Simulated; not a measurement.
# Band extrema and thermoelectric coefficients of ZrO2

Aim: where do the bands of ZrO2 have their extrema, how heavy are electrons and holes, and what Seebeck coefficient follows?

Method: DFT PBEsol, scalar-relativistic, plane waves, PAW; PAW set soft_1.

### 1. Starting point

It takes space group Pnma (No. 62, orthorhombic). Conventional cell: a = 7.666 Å, b = 3.448 Å, c = 5.426 Å, α = 90.00°, β = 90.00°, γ = 90.00°. Nearest to Zr lie 7 O at 2.07 to 2.25 Å. Nearest to O lie 4 Zr at 2.15 to 2.25 Å. O has 3 Zr at 2.07 to 2.12 Å nearest. Farther neighbours and most contacts between anions are not listed.

### 2. A first look on a coarse mesh

A cheap first run: it tells metal from semiconductor and sets the mesh and the occupations of what follows.

Contents of input.yaml:

```yaml
crystal:
  lattice:
    - [7.66609213, 0.0, 0.0]
    - [0.0, 3.44778885, 0.0]
    - [0.0, 0.0, 5.42584038]
  atoms:
    - { symbol: Zr, position: [0.8304323, 0.25, 0.14395401] }
    - { symbol: Zr, position: [0.3304323, 0.25, 0.35604599] }
    - { symbol: Zr, position: [0.6695677, 0.75, 0.64395401] }
    - { symbol: Zr, position: [0.1695677, 0.75, 0.85604599] }
    - { symbol: O, position: [0.10998023, 0.25, 0.10844575] }
    - { symbol: O, position: [0.35663633, 0.75, 0.13094916] }
    - { symbol: O, position: [0.85663633, 0.75, 0.36905084] }
    - { symbol: O, position: [0.60998023, 0.25, 0.39155425] }
    - { symbol: O, position: [0.39001977, 0.75, 0.60844575] }
    - { symbol: O, position: [0.14336367, 0.25, 0.63094916] }
    - { symbol: O, position: [0.64336367, 0.25, 0.86905084] }
    - { symbol: O, position: [0.89001977, 0.75, 0.89155425] }
kpoints:
  mp_grid: { grid: [4, 6, 4] }
hamiltonian:
  xc: pbesol
  pseudopotentials: { kind: paw, paw: { folder: soft_1 }, xc_functional: pbe }
scf:
  occupations: { method: gaussian, width: 0.1 }
output:
  forces: true
  stress: true
  eigenvalues: true
basis:
  ecutwfc: 600.0
```

Started as:

```console
dft run input.yaml --threads 4 --pin off --max-ram 16384MiB --backend cpu --events-out ev --progress --plain --runs-dir out
```

Numbers of over 12 decimals in the logs are rounded to 6 here.

What it wrote:

```text
Engine: dft, aarch64-unknown-linux-gnu
Pseudopotentials: kind: paw
Pseudopotential: Zr, paw, valence charge 12, recommended cutoff 420 eV (normal), soft_1/Zr.paw
Pseudopotential: O, paw, valence charge 6, recommended cutoff 420 eV (normal), soft_1/O.paw
Functional definition: PBEsol
  exchange = pbesol_x
  correlation = pbesol_c
Crystal: 12 atoms, lattice volume = 143.411 Å³
Basis set: ecut = 600 eV, 4779 PW (Γ), exchange–correlation on 128×60×90 points (8 copies of the dense FFT grid, shifted against one another)
Bands: 60, of which v1, the nominal top of the filled ones, is band 48 counted from 1 (47 counted from 0)
Symmetry: 8 space group operations
Space group: Pnma (ITA 62), of the structure as read, at distance tolerance 5.2e-5 Å
k-points: 36 of 96
Non-local potential: Zr, projectors of the file, l = 0: 3, l = 1: 2, l = 2: 2, l = 3: 1
Non-local potential: O, projectors of the file, l = 0: 2, l = 1: 2, l = 2: 1
PAW form: soft (Blöchl's): semilocal exchange-correlation on the pseudo side does not see the compensation charge
PAW frozen core: Zr, regenerated for the run's functional, and the local potential with it (the file was generated under x = pbe(κ = 0.804, μ = 0.219515), c = pbe(β = 0.066725))
PAW frozen core: O, regenerated for the run's functional, and the local potential with it (the file was generated under x = pbe(κ = 0.804, μ = 0.219515), c = pbe(β = 0.066725))
PAW one-centre angular grid: Zr, 590 points (default); XC on 64 Gauss nodes
PAW one-centre angular grid: O, 110 points (default); XC on 64 Gauss nodes
Initial density: superposition of atomic densities (chi_scale 0.1, normalization cell, long waves kept (reshape's long-wave potential 0.01 eV rms))
Initial wavefunctions: pseudopotential atomic-orbital guess
Functional: x = pbesol(κ = 0.804, μ = 0.123457), c = pbesol(β = 0.046)
SCF iter   1: F=—  HF=-21023.542178 eV  |F-HF|=—  |Δ(HF+E_count)|=         —  Δρ=5.13e-2  dr2=3.79e0  ethr=3.10e-3  ⟨swp⟩=6.0  Hψ=8334  notcnv=0
preconditioner: auto → Resta (q_TF=auto, 2.552 Å⁻¹)  ε∞=4.0  [insulator: Δε(μ)=3.955 eV  Ē_g=16.730 eV  σ=0.100 eV  W_gap=1.00  n_scr=44 (ndim 8)  ℏωp=29.1 eV  f_vac=0.000  D(μ)=0.00/eV (n_scr^D=0)  ε∞_Penn≈4.0]
SCF iter   2: F=—  HF=-21023.151030 eV  |F-HF|=—  |Δ(HF+E_count)|=   3.91e-1  Δρ=3.00e-2  dr2=1.27e0  ethr=3.10e-3  ⟨swp⟩=2.0  Hψ=2759  notcnv=0  defer=157
SCF iter   3: F=—  HF=-21022.982616 eV  |F-HF|=—  |Δ(HF+E_count)|=   1.68e-1  Δρ=1.04e-2  dr2=1.71e-1  ethr=1.33e-3  ⟨swp⟩=2.7  Hψ=3179  notcnv=0  defer=157
SCF iter   4: F=—  HF=-21022.956684 eV  |F-HF|=—  |Δ(HF+E_count)|=   2.59e-2  Δρ=3.61e-3  dr2=1.59e-2  ethr=1.78e-4  ⟨swp⟩=2.0  Hψ=3409  notcnv=0  defer=157
SCF iter   5: F=—  HF=-21022.963566 eV  |F-HF|=—  |Δ(HF+E_count)|=   6.88e-3  Δρ=6.47e-4  dr2=4.38e-4  ethr=1.66e-5  ⟨swp⟩=2.0  Hψ=2853  notcnv=0  defer=49
automatic band count: iteration 5 solves 57 bands in place of 60: the levels show a gap, and the empty bands left out lie too high to hold charge; the band table lists the bands solved (type scf.n_extra_bands for more)
SCF iter   6: F=—  HF=-21022.964258 eV  |F-HF|=—  |Δ(HF+E_count)|=   6.92e-4  Δρ=1.37e-4  dr2=2.73e-5  ethr=4.56e-7  ⟨swp⟩=2.1  Hψ=3215  notcnv=0  defer=49
SCF iter   7: F=—  HF=-21022.964554 eV  |F-HF|=—  |Δ(HF+E_count)|=   2.95e-4  Δρ=1.40e-4  dr2=2.26e-5  ethr=2.84e-8  ⟨swp⟩=2.4  Hψ=3790  notcnv=0  defer=49
SCF iter   8: F=—  HF=-21022.964549 eV  |F-HF|=—  |Δ(HF+E_count)|=   4.05e-6  Δρ=2.13e-5  dr2=3.96e-7  ethr=2.35e-8  ⟨swp⟩=2.0  Hψ=3014  notcnv=0  defer=49
SCF iter   9: F=-21022.964550 eV  HF=-21022.964550 eV  |F-HF|=1.11e-8  |Δ(HF+E_count)|=   5.98e-7  Δρ=3.17e-6  dr2=1.11e-8  ethr=1.04e-10  ⟨swp⟩=13.9  Hψ=9583  notcnv=0
SCF 1 converged in 9 iterations: F = -21022.964550 eV  dr2 = 1.11e-8
  greatest PAW one-centre occupation: 0.996 electrons in one spin orbital (limit 2), on the Zr atom at site 3 (counted from 0), in its partial waves of l = 0
SCF converged after 9 iterations
Free energy (F): -21022.964550 eV
Harris-Foulkes:  -21022.964550 eV  (|F-HF|=1.11e-8)
Internal energy: -21022.964550 eV  (E = F + TS)
E sigma→0 (E₀):  -21022.964550 eV
Fermi energy:    11.877107 eV
--- Per-component energies (eV) ---
  E_band       = -406.603695
  E_kinetic    = 2613.812402
  E_local      = -5172.877593  (includes V_loc(G=0)·N_el)
  E_nonlocal   = 715.205907
  E_hartree    = 1812.103037
  E_xc         = -1186.239962
  E_vxc        = -1463.157236  (∫ρ·V_xc dr)
  E_paw        = -12891.656922  (= ΣΔE_a)
  E_vpaw       = -723.799966  (= ΣTr[D̂ρ^β])
  E_aug_tail   = 0.001515  (compensation charges beyond the density's cutoff)
  E_ewald      = -6914.258120
  E_core_change = 0.945187  (= ΣΔE_core)
  E_smearing   = -0.000000  (= −TS)
  E_closure    = -0.000000  (closes the sum)
  Σ components = -21022.964550   (vs F -21022.964550, Δ=0.00e0)
--- Forces (eV/Å), atoms counted from 1 ---
  atom   1  Zr    -0.04655651     0.00000000    -0.05095884
  atom   2  Zr    -0.04655651    -0.00000000     0.05095884
  atom   3  Zr     0.04655651     0.00000000    -0.05095884
  atom   4  Zr     0.04655651     0.00000000     0.05095884
  atom   5  O     -0.00030875     0.00000000    -0.02970794
  atom   6  O     -0.10537093     0.00000000     0.02095947
  atom   7  O     -0.10537093     0.00000000    -0.02095947
  atom   8  O     -0.00030875     0.00000000     0.02970794
  atom   9  O      0.00030875     0.00000000    -0.02970794
  atom  10  O      0.10537093     0.00000000     0.02095947
  atom  11  O      0.10537093     0.00000000    -0.02095947
  atom  12  O      0.00030875     0.00000000     0.02970794
  max |Σ_I F_I| component: 3.47e-18 eV/Å
--- Stress (GPa, compression-positive) ---
       -2.730711      -0.000000      -0.000000
       -0.000000      -3.428255       0.000000
       -0.000000       0.000000      -3.511132
  P = ⅓ Tr σ = -3.2234 GPa (-32.234 kbar)
--- Band table (eV; the first three rows and the last of 36) ---
  k-point 0: bands = [... 44 lower, 9.2803, 9.2859, 9.3035, 9.5791, 13.9390, 14.3714, 14.4299, 14.6296, ... 5 higher]
  k-point 1: bands = [... 44 lower, 9.3082, 9.3394, 9.3815, 9.4185, 14.2086, 14.3251, 14.3438, 14.7607, ... 5 higher]
  k-point 2: bands = [... 44 lower, 9.3392, 9.3392, 9.4020, 9.4020, 14.2879, 14.2879, 14.7452, 14.7452, ... 5 higher]
  k-point 35: bands = [... 44 lower, 9.4356, 9.4356, 9.4356, 9.4356, 14.4823, 14.4823, 14.4823, 14.4823, ... 5 higher]
```

Wall time 10 s (4 threads of Arm Neoverse V1, shared host); peak memory 0.84 GiB.

Reading the cycles: dr2 is the Hartree energy of the density residual (eV), the measure of convergence; HF is the Harris–Foulkes estimate of the energy, which meets the free energy F at convergence.

A gap read on the k-mesh alone can miss the band edges.

Numbers from this step:

| Property | Result |
| --- | --- |
| free energy | -21022.9646 eV |
| pressure | -3.223 GPa |
| energy per atom | -1751.9137 eV |
| volume per atom | 11.95 Å³/atom |
| VBM k | 0, 0.3333, 0 |
| CBM k | 0, 0, 0 |
| gap on the ground-state mesh | 4.125 eV |
| direct gap on the ground-state mesh | 4.289 eV |

Force by atom:

```tsv
atom	x (eV/Å)	y (eV/Å)	z (eV/Å)	size
Zr1	-0.047	0.000	-0.051	0.069
Zr2	-0.047	0.000	0.051	0.069
Zr3	0.047	0.000	-0.051	0.069
Zr4	0.047	0.000	0.051	0.069
O5	0.000	0.000	-0.030	0.030
O6	-0.105	0.000	0.021	0.107
O7	-0.105	0.000	-0.021	0.107
O8	0.000	0.000	0.030	0.030
O9	0.000	0.000	-0.030	0.030
O10	0.105	0.000	0.021	0.107
O11	0.105	0.000	-0.021	0.107
O12	0.000	0.000	0.030	0.030
```

The cell starts stretched (-3.2 GPa), and the mesh shows a gap of 4.13 eV.

### 3. Relaxing the structure

Gaps and masses hang on the geometry, which is therefore relaxed at this level first.

Changes to input.yaml since step 2:

```diff
@@ -24,3 +24,3 @@
 scf:
-  occupations: { method: gaussian, width: 0.1 }
+  occupations: { method: gaussian, width: 0.02 }
 output:
@@ -31 +31,6 @@
   ecutwfc: 600.0
+relax:
+  adjacent_minimum: "off"
+  f_tol: 0.005
+  max_steps: 80
+  cell: { stress_tol: 0.05 }
```

What it wrote:

```text
[...]
Crystal: 12 atoms, lattice volume = 143.411 Å³
Basis set: ecut = 600 eV, 4779 PW (Γ), exchange–correlation on 128×60×90 points (8 copies of the dense FFT grid, shifted against one another)
Bands: 60, of which v1, the nominal top of the filled ones, is band 48 counted from 1 (47 counted from 0)
Symmetry: 8 space group operations
[...]
k-points: 36 of 96
[...]
SCF iter   1: F=—  HF=-21023.542101 eV  |F-HF|=—  |Δ(HF+E_count)|=         —  Δρ=5.13e-2  dr2=3.79e0  ethr=3.10e-3  ⟨swp⟩=6.5  Hψ=8345  notcnv=0
[...]
SCF iter  10: F=-21022.964550 eV  HF=-21022.964550 eV  |F-HF|=3.58e-9  |Δ(HF+E_count)|=   1.22e-8  Δρ=2.60e-6  dr2=7.83e-9  ethr=1.04e-10  ⟨swp⟩=14.7  Hψ=9208  notcnv=0
SCF 1 converged in 10 iterations: F = -21022.964550 eV  dr2 = 7.83e-9
[...]
relax step   1: F+E_penalty+E_count = -21022.96455007 eV  Δ(F+E_penalty+E_count) = +0.000e0 eV  max|allowed force component| = 1.054e-1 eV/Å  Δτ_max = 0.0000 Å  P = -3.223 GPa  Ω = 143.411 Å³  (10 SCF iters, dr2 threshold 1.00e-7 eV, accepted)
Crystal: 12 atoms, lattice volume = 140.654 Å³
Basis set: ecut = 600 eV, 4695 PW (Γ), exchange–correlation on 128×60×90 points (8 copies of the dense FFT grid, shifted against one another)
[...]
iter 1 solved again at ethr=7.47e-6 eV; its pass at ethr=3.10e-3 eV (dr2=7.17e-3 eV) is discarded
[...]
SCF iter   6: F=-21022.984782 eV  HF=-21022.984782 eV  |F-HF|=5.07e-7  |Δ(HF+E_count)|=   1.28e-6  Δρ=2.28e-5  dr2=4.90e-7  ethr=1.25e-9  ⟨swp⟩=6.0  Hψ=10590  notcnv=0
SCF 2 converged in 6 iterations: F = -21022.984782 eV  dr2 = 4.90e-7
relax step   2: F+E_penalty+E_count = -21022.98478225 eV  Δ(F+E_penalty+E_count) = -2.023e-2 eV  max|allowed force component| = 6.714e-2 eV/Å  Δτ_max = 0.0097 Å  P = +0.708 GPa  Ω = 140.654 Å³  energy of the carried Pulay correction = +2.258e-4 eV  (6 SCF iters, dr2 threshold 1.20e-6 eV, accepted)
Crystal: 12 atoms, lattice volume = 141.217 Å³
Basis set: ecut = 600 eV, 4727 PW (Γ), exchange–correlation on 128×60×90 points (8 copies of the dense FFT grid, shifted against one another)
[...]
SCF iter   4: F=-21022.986668 eV  HF=-21022.986667 eV  |F-HF|=5.21e-7  |Δ(HF+E_count)|=   2.19e-6  Δρ=2.81e-5  dr2=1.05e-6  ethr=1.25e-9  ⟨swp⟩=6.4  Hψ=10832  notcnv=0
SCF 3 converged in 4 iterations: F = -21022.986668 eV  dr2 = 1.05e-6
relax step   3: F+E_penalty+E_count = -21022.98666772 eV  Δ(F+E_penalty+E_count) = -1.885e-3 eV  max|allowed force component| = 2.363e-2 eV/Å  Δτ_max = 0.0057 Å  P = +0.062 GPa  Ω = 141.217 Å³  energy of the carried Pulay correction = +1.794e-4 eV  (4 SCF iters, dr2 threshold 1.20e-6 eV, accepted)
[...]
relax step   4: F+E_penalty+E_count = -21022.98694012 eV  Δ(F+E_penalty+E_count) = -2.724e-4 eV  max|allowed force component| = 8.146e-3 eV/Å  Δτ_max = 0.0031 Å  P = -0.011 GPa  Ω = 141.292 Å³  energy of the carried Pulay correction = +1.732e-4 eV  (5 SCF iters, dr2 threshold 1.90e-7 eV, accepted)
[...]
relax step   5: F+E_penalty+E_count = -21022.98700046 eV  Δ(F+E_penalty+E_count) = -6.035e-5 eV  max|allowed force component| = 5.890e-3 eV/Å  Δτ_max = 0.0029 Å  P = -0.010 GPa  Ω = 141.221 Å³  energy of the carried Pulay correction = +1.790e-4 eV  (6 SCF iters, dr2 threshold 4.22e-8 eV, accepted)
[...]
relax step   6: F+E_penalty+E_count = -21022.98701977 eV  Δ(F+E_penalty+E_count) = -1.930e-5 eV  max|allowed force component| = 4.124e-3 eV/Å  Δτ_max = 0.0013 Å  P = +0.000 GPa  Ω = 141.244 Å³  energy of the carried Pulay correction = +1.771e-4 eV  (6 SCF iters, dr2 threshold 2.17e-9 eV, accepted)
[...]
SCF iter   4: F=-21022.986849 eV  HF=-21022.986849 eV  |F-HF|=1.82e-11  |Δ(HF+E_count)|=  1.20e-10  Δρ=2.33e-7  dr2=3.04e-11  ethr=1.00e-12  ⟨swp⟩=3.6  Hψ=9238  notcnv=0
SCF 7 converged in 4 iterations: F = -21022.986849 eV  dr2 = 3.04e-11
relax step   7: F+E_penalty+E_count = -21022.98684887 eV  Δ(F+E_penalty+E_count) = +1.709e-4 eV  max|allowed force component| = 4.125e-3 eV/Å  Δτ_max = 0.0000 Å  P = -0.000 GPa  Ω = 141.244 Å³  stress off target by 3.36e-3 GPa  SCF on the basis re-selected at this cell (its energy is not comparable with the rows above)  (4 SCF iters)
basis re-selected at this cell: Δ(F+E_penalty+E_count) = +1.709e-4 eV, ΔP = -0.001 GPa vs the last step (what re-selecting the basis moved, of the pressure what is left beyond the Pulay correction that the steps carried, after the strain that the cell walked since its last selection, with what the two solves' SCF thresholds leave and, on support functions, any second-order correction that the steps lacked; it is no m [...]
SCF converged after 4 iterations
Free energy (F): -21022.986849 eV
[...]
Internal energy: -21022.986849 eV  (E = F + TS)
E sigma→0 (E₀):  -21022.986849 eV
Fermi energy:    12.122301 eV
[...]
--- Forces (eV/Å), atoms counted from 1 ---
  atom   1  Zr     0.00412543     0.00000000    -0.00343246
  atom   2  Zr     0.00412543     0.00000000     0.00343246
  atom   3  Zr    -0.00412543    -0.00000000    -0.00343246
  atom   4  Zr    -0.00412543    -0.00000000     0.00343246
  atom   5  O     -0.00046152    -0.00000000    -0.00203248
  atom   6  O      0.00091182     0.00000000     0.00039952
  atom   7  O      0.00091182    -0.00000000    -0.00039952
  atom   8  O     -0.00046152     0.00000000     0.00203248
  atom   9  O      0.00046152    -0.00000000    -0.00203248
  atom  10  O     -0.00091182     0.00000000     0.00039952
  atom  11  O     -0.00091182    -0.00000000    -0.00039952
  atom  12  O      0.00046152     0.00000000     0.00203248
  max |Σ_I F_I| component: 9.76e-19 eV/Å
--- Stress (GPa, compression-positive) ---
       -0.001513       0.000000      -0.000000
        0.000000      -0.002260       0.000000
       -0.000000       0.000000       0.003361
  P = ⅓ Tr σ = -0.0001 GPa (-0.001 kbar)
--- Band table (eV; the first three rows and the last of 36) ---
  k-point 0: bands = [... 44 lower, 9.4785, 9.5050, 9.5276, 9.8023, 14.2118, 14.6382, 14.6997, 14.9174, ... 8 higher]
  k-point 1: bands = [... 44 lower, 9.5333, 9.5373, 9.5983, 9.6339, 14.4914, 14.6002, 14.6209, 15.0525, ... 8 higher]
  k-point 2: bands = [... 44 lower, 9.5495, 9.5495, 9.6246, 9.6246, 14.5700, 14.5700, 15.0499, 15.0499, ... 8 higher]
  k-point 35: bands = [... 44 lower, 9.6434, 9.6434, 9.6434, 9.6434, 14.7786, 14.7786, 14.7786, 14.7786, ... 8 higher]
--- Relaxed structure (6 steps of the walk, 6 accepted, 1 SCFs on fresh bases) ---
  F+E_penalty+E_count = -21022.98684887 eV   max|allowed force component| = 4.125e-3 eV/Å   (the final SCF, on the basis selected at the relaxed cell)
  cell:  # Å, volume = 141.2441 Å³
    - [7.645523, 0, 0]
    - [0, 3.424911, 0]
    - [0, 0, 5.394037]
  atoms:
    - { symbol: Zr, position: [0.830102, 0.250000, 0.143280] }
    - { symbol: Zr, position: [0.330102, 0.250000, 0.356720] }
    - { symbol: Zr, position: [0.669898, 0.750000, 0.643280] }
    - { symbol: Zr, position: [0.169898, 0.750000, 0.856720] }
    - { symbol: O, position: [0.109946, 0.250000, 0.108855] }
    - { symbol: O, position: [0.357221, 0.750000, 0.130541] }
    - { symbol: O, position: [0.857221, 0.750000, 0.369459] }
    - { symbol: O, position: [0.609946, 0.250000, 0.391145] }
    - { symbol: O, position: [0.390054, 0.750000, 0.608855] }
    - { symbol: O, position: [0.142779, 0.250000, 0.630541] }
    - { symbol: O, position: [0.642779, 0.250000, 0.869459] }
    - { symbol: O, position: [0.890054, 0.750000, 0.891145] }
```

Elapsed: 71 s, on 4 threads; peak memory 0.87 GiB.

The steps of the relaxation:

```tsv
step	energy less that of the first step (eV)	largest force component (eV/Å)	pressure (GPa)	volume (Å³)
1	0.0000	0.1054	-3.22	143.41
2	-0.0202	0.0671	0.71	140.65
3	-0.0221	0.0236	0.06	141.22
4	-0.0224	0.0081	-0.01	141.29
5	-0.0225	0.0059	-0.01	141.22
6	-0.0225	0.0041	0.00	141.24
7*	-0.0223	0.0041	0.00	141.24
```

Relaxation steps marked * repeat the geometry before them on a plane-wave basis chosen anew for their cell, so energy and pressure can jump there.

Forces are held to the 8 operations that the run works with; a distortion that breaks them can't arise in this run.

```tsv
conventional cell, symmetrised	before	after	change
a (Å)	7.666	7.646	-0.3 %
b (Å)	3.448	3.425	-0.7 %
c (Å)	5.426	5.394	-0.6 %
volume (Å³/atom)	11.95	11.77	-1.5 %
```

This step gave:

* free energy: -21022.9868 eV
* pressure: -1.37e-4 GPa
* energy per atom: -1751.9156 eV
* volume per atom: 11.77 Å³/atom
* gap on the ground-state mesh: 4.179 eV
* direct gap on the ground-state mesh: 4.322 eV

The relaxation ends with a largest force component of 0.0041 eV/Å and a pressure of 0.00 GPa.

### 4. Tighter thresholds

The runs that follow take small differences, which need a base closer to rest than an ordinary relaxation gives.

Contents of input.yaml:

```yaml
crystal:
  lattice:
    - [7.6455231533, 0.0, 0.0]
    - [0.0, 3.4249114071, 0.0]
    - [0.0, 0.0, 5.3940367368]
  atoms:
    - { symbol: Zr, position: [0.8301023648, 0.25, 0.1432797525] }
    - { symbol: Zr, position: [0.3301023648, 0.25, 0.3567202475] }
    - { symbol: Zr, position: [0.6698976352, 0.75, 0.6432797525] }
    - { symbol: Zr, position: [0.1698976352, 0.75, 0.8567202475] }
    - { symbol: O, position: [0.1099456552, 0.25, 0.1088551961] }
    - { symbol: O, position: [0.3572212805, 0.75, 0.1305411944] }
    - { symbol: O, position: [0.8572212805, 0.75, 0.3694588056] }
    - { symbol: O, position: [0.6099456552, 0.25, 0.3911448039] }
    - { symbol: O, position: [0.3900543448, 0.75, 0.6088551961] }
    - { symbol: O, position: [0.1427787195, 0.25, 0.6305411944] }
    - { symbol: O, position: [0.6427787195, 0.25, 0.8694588056] }
    - { symbol: O, position: [0.8900543448, 0.75, 0.8911448039] }
kpoints:
  mp_grid: { grid: [4, 6, 4] }
hamiltonian:
  xc: pbesol
  pseudopotentials: { kind: paw, paw: { folder: soft_1 }, xc_functional: pbe }
scf:
  occupations: { method: fixed }
output:
  forces: true
  stress: true
  eigenvalues: true
basis:
  ecutwfc: 600.0
relax:
  adjacent_minimum: "off"
  f_tol: 0.001
  max_steps: 60
  cell: { stress_tol: 0.01 }
```

What it wrote:

```text
[...]
Crystal: 12 atoms, lattice volume = 141.244 Å³
Basis set: ecut = 600 eV, 4739 PW (Γ), exchange–correlation on 128×60×90 points (8 copies of the dense FFT grid, shifted against one another)
Bands: 60, of which v1, the nominal top of the filled ones, is band 48 counted from 1 (47 counted from 0)
Symmetry: 8 space group operations
[...]
k-points: 36 of 96
[...]
- { symbol: O, position: [0.109951, 0.250000, 0.108866] }
    - { symbol: O, position: [0.357227, 0.75, 0.130599] }
    - { symbol: O, position: [0.857227, 0.75, 0.369401] }
    - { symbol: O, position: [0.609951, 0.250000, 0.391134] }
    - { symbol: O, position: [0.390049, 0.75, 0.608866] }
    - { symbol: O, position: [0.142773, 0.250000, 0.630599] }
    - { symbol: O, position: [0.642773, 0.250000, 0.869401] }
    - { symbol: O, position: [0.890049, 0.75, 0.891134] }
[key lines of the parts left out:]
SCF converged after 5 iterations
Free energy (F): -21022.986852 eV
Fermi energy:    10.032383 eV
P = ⅓ Tr σ = 0.0004 GPa (0.004 kbar)
```

It took 41 s on 4 threads; peak memory 0.85 GiB.

Little changed from the start: no atom moved by 0.005 Å and no cell edge by 0.1 %.

Numbers from this step:

```yaml
free_energy: -21022.9869 eV
pressure: 4.38e-4 GPa
```

(Part 1 of 3 ends here.)

[Launcher and loader lines and one remark on files are left out of these logs.]

[Logs are printed without paths, hosts, clocks, repeated set-up lines and the standing remarks that a program may print on its own settings, such as how far it seeks lower states.]

[Hosts, paths, dates, database ids (printed as entryN), source tags and the programs' standing remarks are cut or masked in the printed files.]
